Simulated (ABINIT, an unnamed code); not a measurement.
# How the form of the self-energy moves the gap of YOF (P4/nmm)

How much does the gap of YOF (P4/nmm) depend on the approximation to the self-energy?

Calculated with ABINIT 10.8.3; LDA and many-body steps on it, plane waves.

Report form: the programs' logs are mostly left out.

**1. Starting point**

Symmetry: P4/nmm, No. 129, tetragonal system. The conventional cell has a = 3.832 Å, b = 3.832 Å, c = 5.447 Å, α = 90.00°, β = 90.00°, γ = 90.00°. Nearest to Y lie 4 O at 2.24 Å and 4 F at 2.48 Å. Nearest to O lie 4 Y at 2.24 Å. Nearest to F lie 4 Y at 2.48 Å. Farther neighbours and most contacts between anions are not listed.

The cell and positions are those that the Materials Project relaxed with its own functionals (PBE, PBE+U or r2SCAN), kept fixed.

**2. Empty states on the mesh, 4×4×2 mesh, 288 bands**

This step: ABINIT 10.8.3; DFT, LDA, plane waves, norm-conserving pseudopotentials.

The sums over transitions need many empty states on a uniform mesh; this step solves for them.

Contents of run.abi:

```
acell 3*1.0 Angstrom
rprim 
  3.832268950000 0.000000000000 0.000000000000
  0.000000000000 3.832268950000 0.000000000000
  0.000000000000 0.000000000000 5.446658780000
ntypat 3
znucl 39 8 9
natom 6
typat 1 1 2 2 3 3
xred 
  0.500000000000 0.000000000000 0.711475520000
  0.000000000000 0.500000000000 0.288524480000
  0.000000000000 0.000000000000 0.500000000000
  0.500000000000 0.500000000000 0.500000000000
  0.500000000000 0.500000000000 0.000000000000
  0.000000000000 0.000000000000 0.000000000000
pp_dirpath "pseudos"
pseudos "Y.upf, O.upf, F.upf"
ecut 36
ngkpt 4 4 2
nshiftk 1
shiftk 0 0 0
kptopt 1
chksymbreak 0
iscf -2
irdden 1
istwfk *1
nband 288
nbdbuf 26
tolwfr 1e-09
nstep 60
prtvol 0
indata_prefix "in"
outdata_prefix "out"
tmpdata_prefix "tmp"
```

Started as:

```bash
$ OMP_NUM_THREADS=1 mpirun -n 4 abinit run.abi > log
```

Elapsed: 3.7 min, on 4 MPI ranks of Intel Xeon Platinum 8559C (Emerald Rapids), shared host; peak memory 0.69 GiB.

Numbers from this step:

```yaml
gap: 4.823 eV
k_of_the_valence_top: 0.25, 0.25, 0.5
k_of_the_conduction_bottom: 0, 0, 0
least_direct_gap: 5.073 eV
k_points_computed: 12
lowest_point_of_the_top_converged_band_above_the_valence_top: 108.1832 eV
```

On this mesh the gap is 4.823 eV.

The density comes from a self-consistent run that is not shown.

**3. Screening, 4×4×2 mesh, 121 bands, screening to 141.5 eV**

The RPA dielectric matrix is built and inverted for each q.

This step: RPA screening on LDA, plane waves, norm-conserving pseudopotentials.

Changes to run.abi since step 2:

```diff
@@ -24,10 +24,11 @@
 chksymbreak 0
-iscf -2
-irdden 1
 istwfk *1
-nband 288
-nbdbuf 26
-tolwfr 1e-09
-nstep 60
-prtvol 0
+occopt 1
+irdwfk 1
+optdriver 3
+nband 121
+ecuteps 5.2
+inclvkb 2
+awtr 1
+symchi 1
 indata_prefix "in"
```

It took 1.7 min on 4 MPI ranks; peak memory 1.9 GiB.

This step gave:

| Item | Value |
| --- | --- |
| ε∞ with local fields, on this mesh, along the program's q direction | 3.277 |
| the same without local fields | 3.626 |
| plasma frequency | 28.76 eV |
| plane waves in the screening matrix | 319 |

Local fields lower ε∞ by 10 %. On a Γ-centred mesh this coarse the value itself is usually too large, while a short band sum pulls it down.

**4. G0W0, Godby-Needs plasmon pole**

The self-energy is evaluated for the states that the input lists, and the levels follow from it, in one-shot runs by the linearised quasiparticle equation.

This step: G0W0 on LDA, plane waves, norm-conserving pseudopotentials.

Changes to run.abi since step 3:

```diff
@@ -27,8 +27,17 @@
 irdwfk 1
-optdriver 3
+optdriver 4
 nband 121
+gwcalctyp 0
+ecutsigx 36
+symsigma 1
+nkptgw 2
+kptgw 
+  0.2500000000 0.2500000000 0.5000000000
+  0.0000000000 0.0000000000 0.0000000000
+bdgw 
+  23 26
+  23 26
 ecuteps 5.2
-inclvkb 2
-awtr 1
-symchi 1
+irdscr 1
+ppmodel 1
 indata_prefix "in"
```

Run time: 20 s. Hardware: 4 MPI ranks; peak memory 1.6 GiB; 78 s of CPU time.

Numbers from this step:

- G0W0 gap on the points computed: 6.64 eV
- starting gap on the mesh: 4.823 eV
- k of the valence top: 0.25, 0.25, 0.5
- k of the conduction bottom: 0, 0, 0
- Z at the valence top: 0.798
- Z at the conduction bottom: 0.865
- least direct G0W0 gap on the computed points: 6.910 eV

The gap on the mesh goes from 4.82 eV to 6.64 eV, a correction of +1.82 eV.

**5. G0W0, von der Linden-Horsch plasmon pole**

Changes to run.abi since step 4:

```diff
@@ -41,3 +41,3 @@
 irdscr 1
-ppmodel 1
+ppmodel 3
 indata_prefix "in"
```

Run time: 12 s. Hardware: 4 MPI ranks; peak memory 1.5 GiB.

This step gave:

```yaml
g0w0_gap_on_the_points_computed: 6.659 eV
starting_gap_on_the_mesh: 4.823 eV
k_of_the_valence_top: 0.25, 0.25, 0.5
k_of_the_conduction_bottom: 0, 0, 0
z_at_the_valence_top: 0.86
z_at_the_conduction_bottom: 0.911
least_direct_g0w0_gap_on_the_computed_points: 6.952 eV
```

Against G0W0 in ABINIT (4×4×2 mesh, 121 bands, screening to 141.5 eV, Godby-Needs plasmon pole), the gap moves by +0.019 eV.

**6. G0W0, Hybertsen-Louie plasmon pole**

Changes to run.abi since step 5:

```diff
@@ -41,3 +41,3 @@
 irdscr 1
-ppmodel 3
+ppmodel 2
 indata_prefix "in"
```

It took 21 s on 4 MPI ranks; peak memory 1.5 GiB; 83 s of CPU time.

Numbers from this step:

| Property | Result |
| --- | --- |
| G0W0 gap on the points computed | 6.829 eV |
| starting gap on the mesh | 4.823 eV |
| k of the valence top | 0.25, 0.25, 0.5 |
| k of the conduction bottom | 0, 0, 0 |
| least direct G0W0 gap on the computed points | 7.102 eV |

Against G0W0 in ABINIT (4×4×2 mesh, 121 bands, screening to 141.5 eV, Godby-Needs plasmon pole), the gap moves by +0.189 eV.

**7. One-shot Hartree-Fock**

This step: one-shot Hartree-Fock on LDA, plane waves, norm-conserving pseudopotentials.

Changes to run.abi since step 6:

```diff
@@ -28,4 +28,4 @@
 optdriver 4
-nband 121
-gwcalctyp 0
+nband 28
+gwcalctyp 5
 ecutsigx 36
@@ -39,5 +39,4 @@
   23 26
-ecuteps 5.2
-irdscr 1
-ppmodel 2
+ixc_sigma 40
+fftgw 31
 indata_prefix "in"
```

Elapsed: 3.9 s, on 4 MPI ranks; peak memory 0.9 GiB; 15 s of CPU time.

Numbers from this step:

```
quasiparticle gap on the points computed              : 15.03 eV
starting gap on the mesh                              : 4.823 eV
k of the valence top                                  : 0.25, 0.25, 0.5
k of the conduction bottom                            : 0, 0, 0
least direct quasiparticle gap on the computed points : 15.23 eV
```

Against G0W0 in ABINIT (4×4×2 mesh, 121 bands, screening to 141.5 eV, Godby-Needs plasmon pole), the gap moves by +8.393 eV.

**8. Screening, 4×4×2 mesh, 121 bands, screening to 141.5 eV**

This step: RPA screening on LDA, plane waves, norm-conserving pseudopotentials.

Changes to run.abi since step 7:

```diff
@@ -27,16 +27,14 @@
 irdwfk 1
-optdriver 4
-nband 28
-gwcalctyp 5
-ecutsigx 36
-symsigma 1
-nkptgw 2
-kptgw 
-  0.2500000000 0.2500000000 0.5000000000
-  0.0000000000 0.0000000000 0.0000000000
-bdgw 
-  23 26
-  23 26
-ixc_sigma 40
-fftgw 31
+optdriver 3
+nband 121
+ecuteps 5.2
+inclvkb 2
+awtr 1
+symchi 1
+gwcalctyp 2
+nfreqre 16
+freqremax 40 eV
+nfreqim 8
+spmeth 1
+nomegasf 120
 indata_prefix "in"
```

The job ended after 3 min (4 MPI ranks; peak memory 2.5 GiB).

Numbers from this step:

```
ε∞ with local fields, on this mesh, along the program's q direction : 3.284
the same without local fields                                       : 3.634
plasma frequency                                                    : 28.76 eV
plane waves in the screening matrix                                 : 319
```

**9. G0W0, contour deformation**

This step: G0W0 on LDA, plane waves, norm-conserving pseudopotentials.

Changes to run.abi since step 8:

```diff
@@ -27,14 +27,16 @@
 irdwfk 1
-optdriver 3
+optdriver 4
 nband 121
+gwcalctyp 2
+ecutsigx 36
+symsigma 1
+nkptgw 2
+kptgw 
+  0.2500000000 0.2500000000 0.5000000000
+  0.0000000000 0.0000000000 0.0000000000
+bdgw 
+  23 26
+  23 26
 ecuteps 5.2
-inclvkb 2
-awtr 1
-symchi 1
-gwcalctyp 2
-nfreqre 16
-freqremax 40 eV
-nfreqim 8
-spmeth 1
-nomegasf 120
+irdscr 1
 indata_prefix "in"
```

Run time: 11 s. Hardware: 4 MPI ranks; peak memory 2.2 GiB.

This step gave:

```
G0W0 gap on the points computed              : 6.654 eV
starting gap on the mesh                     : 4.823 eV
k of the valence top                         : 0.25, 0.25, 0.5
k of the conduction bottom                   : 0, 0, 0
least direct G0W0 gap on the computed points : 6.916 eV
```

Against G0W0 in ABINIT (4×4×2 mesh, 121 bands, screening to 141.5 eV, Godby-Needs plasmon pole), the gap moves by +0.014 eV.

**10. The runs together**

Times are wall times on 4 MPI ranks of Intel Xeon Platinum 8559C (Emerald Rapids), shared host, good to a factor of about two. A run's time includes the screening step that it read.

```
                                     run   mesh  bands  screening cutoff (eV)  DFT gap (eV)  gap on the mesh (eV)  direct (eV)  ε∞ used     time
          G0W0, Godby-Needs plasmon pole  4×4×2    121                  141.5         4.823                 6.640        6.910     3.28  2.1 min
G0W0, von der Linden-Horsch plasmon pole  4×4×2    121                  141.5         4.823                 6.659        6.952     3.28  1.9 min
      G0W0, Hybertsen-Louie plasmon pole  4×4×2    121                  141.5         4.823                 6.829        7.102     3.28  2.1 min
                   one-shot Hartree-Fock  4×4×2      -                      -         4.823                15.033       15.230        -    3.9 s
               G0W0, contour deformation  4×4×2    121                  141.5         4.823                 6.654        6.916     3.28  3.1 min
```

**11. Outcome**

* G0W0, Godby-Needs plasmon pole: 6.640 eV
* G0W0, von der Linden-Horsch plasmon pole: 6.659 eV
* G0W0, Hybertsen-Louie plasmon pole: 6.829 eV
* one-shot Hartree-Fock: 15.033 eV
* G0W0, contour deformation: 6.654 eV
* known limits: not at the basis limit; no spin-orbit coupling; coarse k mesh

What this shows: G0W0, von der Linden-Horsch plasmon pole: +0.019 eV against G0W0, Godby-Needs plasmon pole. G0W0, Hybertsen-Louie plasmon pole: +0.189 eV against G0W0, Godby-Needs plasmon pole. One-shot Hartree-Fock: +8.393 eV against G0W0, Godby-Needs plasmon pole. G0W0, contour deformation: +0.014 eV against G0W0, Godby-Needs plasmon pole. Bare exchange alone opens the gap to 15.03 eV; against G0W0, correlation takes back 8.39 eV. Bands and cutoff are finite, so the gap is not at the basis limit. The miss can reach some tenths of an eV and take either sign; the mesh is an error of its own. In the G0W0 runs levels were corrected at 2 k points alone, so a gap called «on the mesh» is the least over those, and an edge elsewhere would be missed. The 4×4×2 mesh is coarse for this cell, which bears on the long-range parts of exchange and screening. The many-body steps are scalar-relativistic: spin-orbit coupling is not in them.

[Paths, hosts, dates, memory and timing lines, banners, echoed tables and standing remarks are left out of the program output.]

[Logs are printed without paths, hosts, clocks, repeated set-up lines and the standing remarks that a program may print on its own settings, such as how far it seeks lower states.]

[Runs of the session that timed out or met a known fault of the program may be left out.]

[Hosts, paths, dates, database ids (printed as entryN), source tags and the programs' standing remarks are cut or masked in the printed files.]

[G0W0 gaps are taken among the corrected bands and points alone; a level outside them can change the order at an edge.]

[Where the unnamed code stands beside ABINIT at settings called matched, ABINIT's density can come from a denser mesh and the files from another edition; pairs whose starting gaps differed by over 0.03 eV were left out, so agreement reads better than it is.]
